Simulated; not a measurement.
## What other settings do to the phonons of NiO2 (P-3m1)

Aim: a phonon run on NiO2 (P-3m1) at the usual settings, then tests of other inputs against it.

Main program and level: unnamed code; DFT PBEsol, scalar-relativistic, plane waves, PAW.

## (1) Starting point

Symmetry: P-3m1, No. 164, trigonal system. Conventional cell: a = 2.784 Å, b = 2.784 Å, c = 4.920 Å, α = 90.00°, β = 90.00°, γ = 120.00°. Nearest to Ni lie 6 O at 1.86 Å. O has 3 Ni at 1.86 Å nearest. Farther neighbours and most contacts between anions are not listed.

As a file:

```cif
data_structure
_symmetry_space_group_name_H-M 'P-3m1'
_symmetry_Int_Tables_number 164
_cell_length_a 2.7843
_cell_length_b 2.7843
_cell_length_c 4.9199
_cell_angle_alpha 90.000
_cell_angle_beta 90.000
_cell_angle_gamma 120.000
_cell_volume 33.03
loop_
_atom_site_label
_atom_site_type_symbol
_atom_site_symmetry_multiplicity
_atom_site_Wyckoff_symbol
_atom_site_fract_x
_atom_site_fract_y
_atom_site_fract_z
_atom_site_occupancy
Ni1 Ni 1 b 0.00000 0.00000 0.50000 1
O1 O 2 d 0.66667 0.33333 0.68965 1
```

## (2) Response at finite wavevector

The cell comes from relaxations at this level that are not shown. Stability and thermal properties need the whole zone. Linear response on a 3×3×2 q mesh gives force constants as far as a supercell of that size would.

input.yaml

```yaml
crystal:
  lattice:
    - [2.7842933387, 0.0, 0.0]
    - [-1.3921466694, 2.4112687629, 0.0]
    - [0.0, 0.0, 4.9199410705]
  atoms:
    - { symbol: Ni, position: [0.0, 0.0, 0.5] }
    - { symbol: O, position: [0.6666666667, 0.3333333333, 0.6896520638] }
    - { symbol: O, position: [0.3333333333, 0.6666666667, 0.3103479362] }
kpoints:
  mp_grid: { grid: [12, 12, 6] }
hamiltonian:
  xc: pbesol
scf:
  occupations: { method: fixed }
output:
  eigenvalues: true
phonons:
  method: dfpt
  dielectric: true
  rigid_motions: translations
  raman: true
  qmesh: [3, 3, 2]
  temperatures: { t_max: 1000, t_step: 50 }
  qpath:
    path:
      - [[0.0, 0.0, 0.0], [0.5, 0.0, 0.0], [0.33333333, 0.33333333, 0.0], [0.0, 0.0, 0.0], [0.0, 0.0, 0.5], [0.5, 0.0, 0.5], [0.33333333, 0.33333333, 0.5], [0.0, 0.0, 0.5]]
      - [[0.5, 0.0, 0.5], [0.5, 0.0, 0.0]]
      - [[0.33333333, 0.33333333, 0.5], [0.33333333, 0.33333333, 0.0]]
    npoints: 10
```

Launch:

```sh
> dft run input.yaml --threads 4 --pin off --max-ram 7168MiB --backend cpu --events-out ev --progress --plain --runs-dir out
```

Numbers of over 12 decimals in the logs are rounded to 6 here.

What it wrote:

```text
Warning: phonons: the dynamical matrix that this run interpolates holds no multipole term above the dipole-dipole one, and a site of this crystal is no centre of inversion, so its interpolated transverse optical and acoustic branches and sound speeds can stay off near Gamma, and the density of states and the thermodynamics with them. What a run solves at a wave vector of phonons.qpoints, Gamma apart, where the deck admits one, is free of this, and under fd what a larger phonons.supercell samples
Engine: dft, aarch64-unknown-linux-gnu
Pseudopotentials: kind: paw
Pseudopotential: Ni, paw, valence charge 18, recommended cutoff 420 eV (normal), Ni.paw
Pseudopotential: O, paw, valence charge 6, recommended cutoff 420 eV (normal), O.paw
Functional definition: PBEsol
  exchange = pbesol_x
  correlation = pbesol_c
Crystal: 3 atoms, lattice volume = 33.031 Å³
Basis set: ecut = 420 eV, 653 PW (Γ), exchange–correlation on 40×40×72 points (8 copies of the dense FFT grid, shifted against one another)
Bands: 19, of which v1, the nominal top of the filled ones, is band 15 counted from 1 (14 counted from 0)
Symmetry: 12 space group operations
k-points: 242 of 864 (irreducible under 2 space group operations, time reversal used)
Non-local potential: Ni, projectors of the file, l = 0: 3, l = 1: 2, l = 2: 3, l = 3: 1
Non-local potential: O, projectors of the file, l = 0: 2, l = 1: 2, l = 2: 1
PAW form: soft (Blöchl's): semilocal exchange-correlation on the pseudo side does not see the compensation charge
PAW frozen core: Ni, regenerated for the run's functional, and the local potential with it (the file was generated under x = pbe(κ = 0.804, μ = 0.219515), c = pbe(β = 0.066725))
PAW frozen core: O, regenerated for the run's functional, and the local potential with it (the file was generated under x = pbe(κ = 0.804, μ = 0.219515), c = pbe(β = 0.066725))
PAW one-centre angular grid: Ni, 590 points (default); XC on 64 Gauss nodes
PAW one-centre angular grid: O, 110 points (default); XC on 64 Gauss nodes
Initial density: superposition of atomic densities (neutral atoms: chi_scale 0, normalization atom), corrected by the library's trained network
Initial wavefunctions: pseudopotential atomic-orbital guess
Functional: x = pbesol(κ = 0.804, μ = 0.123457), c = pbesol(β = 0.046)
SCF iter   1: F=—  HF=-6923.856784 eV  |F-HF|=—  |Δ(HF+E_count)|=         —  Δρ=1.51e-2  dr2=4.13e-2  ethr=1.77e-3  ⟨swp⟩=4.4  Hψ=18256  notcnv=0  defer=484
preconditioner: auto → none  [insulator: Δε(μ)=1.082 eV  Ē_g=12.723 eV  n_scr=10 (ndim 8)  ℏωp=30.3 eV  f_vac=0.257  ε∞_Penn≈6.7]
SCF iter   2: F=—  HF=-6923.841390 eV  |F-HF|=—  |Δ(HF+E_count)|=   1.54e-2  Δρ=2.66e-3  dr2=6.17e-4  ethr=1.38e-4  ⟨swp⟩=2.0  Hψ=9560  notcnv=0  defer=484
SCF iter   3: F=—  HF=-6923.841433 eV  |F-HF|=—  |Δ(HF+E_count)|=   4.36e-5  Δρ=3.10e-3  dr2=1.88e-3  ethr=2.06e-6  ⟨swp⟩=2.6  Hψ=8757  notcnv=0  defer=484
SCF iter   4: F=—  HF=-6923.841540 eV  |F-HF|=—  |Δ(HF+E_count)|=   1.07e-4  Δρ=2.98e-3  dr2=2.35e-3  ethr=2.06e-6  ⟨swp⟩=2.5  Hψ=8576  notcnv=0  defer=484
SCF iter   5: F=—  HF=-6923.841303 eV  |F-HF|=—  |Δ(HF+E_count)|=   2.37e-4  Δρ=3.80e-4  dr2=3.00e-5  ethr=2.06e-6  ⟨swp⟩=2.3  Hψ=6592  notcnv=0  defer=484
SCF iter   6: F=—  HF=-6923.841304 eV  |F-HF|=—  |Δ(HF+E_count)|=   1.65e-6  Δρ=4.04e-5  dr2=2.11e-7  ethr=9.99e-8  ⟨swp⟩=2.3  Hψ=6340  notcnv=0  defer=266
SCF iter   7: F=—  HF=-6923.841306 eV  |F-HF|=—  |Δ(HF+E_count)|=   1.25e-6  Δρ=7.63e-6  dr2=5.86e-9  ethr=7.03e-10  ⟨swp⟩=2.2  Hψ=7557  notcnv=0  defer=183
SCF iter   8: F=—  HF=-6923.841306 eV  |F-HF|=—  |Δ(HF+E_count)|=   1.39e-8  Δρ=9.84e-7  dr2=2.40e-10  ethr=1.95e-11  ⟨swp⟩=2.0  Hψ=7870  notcnv=0  defer=180
SCF iter   9: F=-6923.841306 eV  HF=-6923.841306 eV  |F-HF|=7.28e-12  |Δ(HF+E_count)|=  1.36e-10  Δρ=2.54e-7  dr2=1.02e-11  ethr=1.00e-12  ⟨swp⟩=9.0  Hψ=27571  notcnv=0
SCF 1 converged in 9 iterations: F = -6923.841306 eV  dr2 = 1.02e-11
  greatest PAW one-centre occupation: 1.000 electrons in one spin orbital (limit 2), on the Ni atom at site 0 (counted from 0), in its partial waves of l = 0
DFPT response loops at Γ: preconditioner auto → none (the input reference at scf.mixing.eps_inf says where Resta's filter doesn't serve); β = 0.50; Broyden in place of MSR1
── the response to a field inside a basis, on 14×14×8 k-points: an SCF that follows is theirs, and a resumed run solves both again ──
Bands: 16, of which v1, the nominal top of the filled ones, is band 15 counted from 1 (14 counted from 0)
k-points: 420
Initial density: handed on by an earlier stage of this run
Initial wavefunctions: pseudopotential atomic-orbital guess (no wavefunctions were taken with the density)
Eigensolver: Dense (420 Hₖ)
SCF iter   1: F=—  HF=-6923.846349 eV  |F-HF|=—  |Δ(HF+E_count)|=         —  Δρ=7.91e-4  dr2=2.95e-5  ethr=1.00e-1
preconditioner: auto → none  [insulator: Δε(μ)=1.038 eV  Ē_g=7.319 eV  n_scr=10 (ndim 8)  ℏωp=30.3 eV  f_vac=0.256  ε∞_Penn≈18.1]
SCF iter   2: F=—  HF=-6923.846371 eV  |F-HF|=—  |Δ(HF+E_count)|=   2.25e-5  Δρ=7.00e-4  dr2=1.02e-4  ethr=9.83e-8
SCF iter   3: F=—  HF=-6923.846425 eV  |F-HF|=—  |Δ(HF+E_count)|=   5.42e-5  Δρ=1.46e-3  dr2=5.16e-4  ethr=9.83e-8  recentre
SCF iter   4: F=—  HF=-6923.846369 eV  |F-HF|=—  |Δ(HF+E_count)|=   5.60e-5  Δρ=8.03e-5  dr2=5.17e-7  ethr=9.83e-8
SCF iter   5: F=—  HF=-6923.846370 eV  |F-HF|=—  |Δ(HF+E_count)|=   5.06e-7  Δρ=2.38e-5  dr2=9.79e-8  ethr=1.72e-9
SCF iter   6: F=—  HF=-6923.846370 eV  |F-HF|=—  |Δ(HF+E_count)|=   2.93e-8  Δρ=2.84e-6  dr2=1.64e-9  ethr=3.26e-10
SCF iter   7: F=-6923.846370 eV  HF=-6923.846370 eV  |F-HF|=1.82e-11  |Δ(HF+E_count)|=  3.67e-10  Δρ=4.10e-7  dr2=2.70e-11  ethr=5.45e-12
SCF 1 converged in 7 iterations: F = -6923.846370 eV  dr2 = 2.70e-11
  greatest PAW one-centre occupation: 1.000 electrons in one spin orbital (limit 2), on the Ni atom at site 0 (counted from 0), in its partial waves of l = 1
DFPT response loops at Γ: mixed as the last ones told, above
DFPT response loops at Γ: mixed as the last ones told, above
NSCF: frozen V_eff on 100 k-points
NSCF: frozen V_eff on 484 k-points
DFPT response loops at q = (0, 0, -0.5) (fractional): mixed as the last ones told, above
NSCF: frozen V_eff on 936 k-points
DFPT response loops at q = (0, 0.333333, 0) (fractional): mixed as the last ones told, above
NSCF: frozen V_eff on 936 k-points
DFPT response loops at q = (0, 0.333333, -0.5) (fractional): mixed as the last ones told, above
NSCF: frozen V_eff on 888 k-points
DFPT response loops at q = (0.333333, 0.333333, 0) (fractional): mixed as the last ones told, above
NSCF: frozen V_eff on 888 k-points
DFPT response loops at q = (0.333333, 0.333333, -0.5) (fractional): mixed as the last ones told, above
SCF converged after 9 iterations
Free energy (F): -6923.841306 eV
Harris-Foulkes:  -6923.841306 eV  (|F-HF|=7.28e-12)
Internal energy: -6923.841306 eV  (E = F + TS)
E sigma→0 (E₀):  -6923.841306 eV
Fermi energy:    6.420587 eV
--- Per-component energies (eV) ---
  E_band       = -529.809671
  E_kinetic    = 623.833658
  E_local      = -6576.490411  (includes V_loc(G=0)·N_el)
  E_nonlocal   = 723.378142
  E_hartree    = 2783.638866
  E_xc         = -228.991068
  E_vxc        = -294.693230  (∫ρ·V_xc dr)
  E_paw        = -1887.564480  (= ΣΔE_a)
  E_vpaw       = -573.120715  (= ΣTr[D̂ρ^β])
  E_aug_tail   = 0.004935  (compensation charges beyond the density's cutoff)
  E_ewald      = -2361.918813
  E_core_change = 0.267865  (= ΣΔE_core)
  E_smearing   = -0.000000  (= −TS)
  E_closure    = 0.000000  (closes the sum)
  Σ components = -6923.841306   (vs F -6923.841306, Δ=0.00e0)
--- Band table (eV; the first three rows and the last of 242) ---
  k-point 0: bands = [... 11 lower, 5.3070, 5.3070, 5.4043, 6.1167, 8.7418, 8.7418, 13.9273, 17.4234]
  k-point 1: bands = [... 11 lower, 5.1616, 5.3032, 5.3032, 6.2057, 8.7459, 8.7459, 14.2215, 17.3068]
  k-point 2: bands = [... 11 lower, 4.7434, 5.2959, 5.2959, 6.3042, 8.7543, 8.7543, 14.9919, 16.8526]
  k-point 241: bands = [... 11 lower, 4.2105, 4.8604, 5.3055, 5.9284, 8.0176, 8.0334, 18.6346, 20.5410]
--- Phonons (Γ-DFPT): 4 representative perturbations + reference, on 242 of 864 k-points (Σ response iterations 14) ---
  k mesh reduced under 2 symmetry operations, with k and −k counted as one. Each operation leaves every solved perturbation unchanged. A smaller set is not considered because the run solves the response to a homogeneous field
  ASR residual: 1.749e-4 → 0.000e0 eV/Å²; symmetrization residual: 6.598e-6 eV/Å²
  ASR residual per site (eV/Å²): 1.75e-4 5.36e-5 5.36e-5
  Γ frequencies (cm⁻¹): 0.00 0.00 0.00 496.74 496.74 571.24 576.64 576.64 653.45
  ε∞ (high-frequency dielectric tensor):
       13.758369    -0.000000     0.000000
       -0.000000    13.758369     0.000000
        0.000000     0.000000     3.094953
  ε⁰ (static dielectric tensor: ions relaxed, cell fixed):
       16.726309    -0.000000     0.000000
       -0.000000    16.726309     0.000000
        0.000000     0.000000     3.131800
  ε⁰ − ε∞ (ionic part):
        2.967940    -0.000000    -0.000000
       -0.000000     2.967940     0.000000
       -0.000000     0.000000     0.036847
  softest optical mode at Γ: 496.74 cm⁻¹; the repairs (sum rule, projections) moved no ω² at Γ by more than (1.39 cm⁻¹)²
  Born effective charges Z* (e; rows j = field, columns β = displacement):
    site 0:
         3.70384    0.00000    0.00000
        -0.00000    3.70384    0.00000
        -0.00000    0.00000    0.46767
    site 1:
        -1.85192   -0.00000   -0.00000
         0.00000   -1.85192   -0.00000
         0.00000   -0.00000   -0.23383
    site 2:
        -1.85192   -0.00000    0.00000
         0.00000   -1.85192   -0.00000
         0.00000   -0.00000   -0.23383
  Z* charge neutrality: 2.105e-3 e pre-enforcement
  solved inside a basis spanned on kpoints, on 14×14×8 k-points transformed towards the longest dipole: ε∞ is read to err by 4.6e-2, Z* by 2.0e-2 e (field_mesh: kpoints solves on kpoints); Z* is corrected for what the basis lacks
  Raman tensors (in the event stream and the table raman_tensors.tsv): an entry may err by 3.5e-1 Å², one of the second-order susceptibility by 1.7e-19 pm/V (basis, points and sum rule); their sum over the sites missed zero by 1.776e-15 Å² ahead of its enforcement
  optical modes at Γ without the LO–TO term, one row a degenerate level:
      ω (cm⁻¹)  modes    IR ((D/Å)²/amu)  static Raman (Å⁴/amu)  depolarisation
        496.74      2             0.0000               532.0571           0.750
        571.24      1             0.0000               308.9211           0.002
        576.64      2            30.5668                 0.0000               —
        653.45      1             0.2437                 0.0000               —
  optical modes at Γ + LO–TO along q̂ = [1.0000, 0.0000, 0.0000]:
      ω (cm⁻¹)  modes    IR ((D/Å)²/amu)  static Raman (Å⁴/amu)  depolarisation
        496.74      2             0.0000               532.0571           0.750
        571.24      1             0.0000               308.9211           0.002
        576.64      1            15.2834                 0.0000               —
        635.80      1            15.2834                 0.0000               —
        653.45      1             0.2437                 0.0000               —
  optical modes at Γ + LO–TO along q̂ = [0.0000, 1.0000, 0.0000]:
      ω (cm⁻¹)  modes    IR ((D/Å)²/amu)  static Raman (Å⁴/amu)  depolarisation
        496.74      2             0.0000               532.0571           0.750
        571.24      1             0.0000               308.9211           0.002
        576.64      1            15.2834                 0.0000               —
        635.80      1            15.2834                 0.0000               —
        653.45      1             0.2437                 0.0000               —
  optical modes at Γ + LO–TO along q̂ = [0.0000, 0.0000, 1.0000]:
      ω (cm⁻¹)  modes    IR ((D/Å)²/amu)  static Raman (Å⁴/amu)  depolarisation
        496.74      2             0.0000               532.0571           0.750
        571.24      1             0.0000               308.9211           0.002
        576.64      2            30.5668                 0.0000               —
        657.33      1             0.2437                 0.0000               —
--- Phonons (arbitrary-q DFPT): 6 irreducible q on the 3×3×2 mesh ---
  q = [0.0000, 0.0000, 0.0000] (star 1, of the zone-centre solve; hermiticity 3.74e-7, symmetrization 1.77e-7): -0.00 -0.00 -0.00 496.74 496.74 571.24 576.64 576.64 653.45
  q = [0.0000, 0.0000, -0.5000] (star 1, 4 solved perturbations in 684 linear systems a pass and spin channel, the states on 242 of 864 k-point pairs; hermiticity 1.52e-7, symmetrization 1.01e-9): 10.23 10.23 17.28 496.45 496.45 569.90 577.92 577.92 659.22
  q = [0.0000, 0.3333, 0.0000] (star 6, 6 solved perturbations on 468 of 864 k-point pairs; hermiticity 1.14e-7, symmetrization 1.07e-10): 163.63 233.85 348.64 504.52 522.51 561.02 564.24 595.50 634.98
  q = [0.0000, 0.3333, -0.5000] (star 6, 6 solved perturbations on 468 of 864 k-point pairs; hermiticity 1.14e-7, symmetrization 9.70e-11): 163.53 233.73 347.98 504.71 523.19 560.15 564.06 595.44 632.69
  q = [0.3333, 0.3333, 0.0000] (star 2, 4 solved perturbations in 1212 linear systems a pass and spin channel, the states on 444 of 864 k-point pairs; hermiticity 9.20e-8, symmetrization 6.17e-8): 237.50 402.69 402.69 498.51 498.51 535.69 592.11 592.11 597.20
  q = [0.3333, 0.3333, -0.5000] (star 2, 4 solved perturbations in 1212 linear systems a pass and spin channel, the states on 444 of 864 k-point pairs; hermiticity 1.06e-7, symmetrization 4.90e-8): 242.05 402.86 402.86 497.60 497.60 536.00 595.05 595.05 596.78
  sum rule: each row above includes the acoustic sum rule's correction from the zone centre's row sums; it moved no ω² by more than (0.95 cm⁻¹)²
  mesh force constants: q→R imaginary residual 0.00e0; ASR residual 1.749e-4 → 0.000e0 eV/Å²; symmetrization residual 1.421e-14 eV/Å²
  interpolated dispersion: 94 rows × 9 modes
  density of states and harmonic sums: on the 27×27×14 q-mesh, interpolated from the force constants of a 3×3×2 supercell (with the dipole–dipole term)
  largest difference from the sums on the solved wave vectors: F 1.67e-2 eV, S 3.11e-5 and C_V 1.42e-5 eV/K
  zero-point energy: 0.255230 eV/cell   skipped modes (ω ≤ 0): 3   left out of the sums: 3.27e-5 of the cell's modes: C_V's classical limit lies that fraction below 3 k_B per atom; for a crystal, a wire or a layer, F and S can be off by more, and a phonons.interpolated_qmesh denser along its periods is the remedy for the sampling
```

Wall time 26 min (4 threads of Arm Neoverse N1, shared host); peak memory 3.7 GiB; 87 min of CPU time.

This run has no spin polarisation, although Ni can carry a moment.

Numbers from this step:

```
gap on the k-mesh                                       : 1.052 eV
volume per atom                                         : 11.01 Å³
sum-rule residual before enforcement                    : 1.75e-4 eV/Å²
miss of the charge sum rule                             : 0.002105 e
estimated error of the dielectric tensor                : 0.04608
estimated error of the Born charges                     : 0.01965 e
lowest frequency on the path                            : 0 cm⁻¹
point group                                             : -3m
highest frequency on the path or at a solved wavevector : 659.2 cm⁻¹
mean frequency                                          : 457.5 cm⁻¹
Debye temperature (second moment)                       : 903 K
logarithmic mean frequency                              : 407.6 cm⁻¹
highest optical mode at the zone centre (no LO-TO term) : 653.5 cm⁻¹
lowest optical zone-centre mode                         : 496.7 cm⁻¹
mean high-frequency dielectric constant                 : 10.20
largest Born charge (third of the trace)                : 2.625 e
```

Frequencies (cm⁻¹) solved at each irreducible wavevector; negative means imaginary. Frequencies by wavevector, by row:

| q in reciprocal lattice units | star | mode 1 | mode 2 | mode 3 | mode 4 | mode 5 | mode 6 | mode 7 | mode 8 | mode 9 |
| --- | --- | --- | --- | --- | --- | --- | --- | --- | --- | --- |
| 0 0 0 | 1 | 0 | 0 | 0 | 496.7 | 496.7 | 571.2 | 576.6 | 576.6 | 653.5 |
| 0 0 -0.5 | 1 | 10.2 | 10.2 | 17.3 | 496.4 | 496.4 | 569.9 | 577.9 | 577.9 | 659.2 |
| 0 0.3333 0 | 6 | 163.6 | 233.8 | 348.6 | 504.5 | 522.5 | 561 | 564.2 | 595.5 | 635 |
| 0 0.3333 -0.5 | 6 | 163.5 | 233.7 | 348 | 504.7 | 523.2 | 560.1 | 564.1 | 595.4 | 632.7 |
| 0.3333 0.3333 0 | 2 | 237.5 | 402.7 | 402.7 | 498.5 | 498.5 | 535.7 | 592.1 | 592.1 | 597.2 |
| 0.3333 0.3333 -0.5 | 2 | 242.1 | 402.9 | 402.9 | 497.6 | 497.6 | 536 | 595 | 595 | 596.8 |

Symmetry leaves 6 wavevectors to solve. The lowest mode among them, the acoustic zeros apart, lies at q = (0, 0, -0.5) and is real, 10.2 cm⁻¹.

(Part 1 of 3 ends here.)

[Logs are printed without paths, hosts, clocks, repeated set-up lines and the standing remarks that a program may print on its own settings, such as how far it seeks lower states.]

[Hosts, paths, dates, database ids (printed as entryN), source tags and the programs' standing remarks are cut or masked in the printed files.]
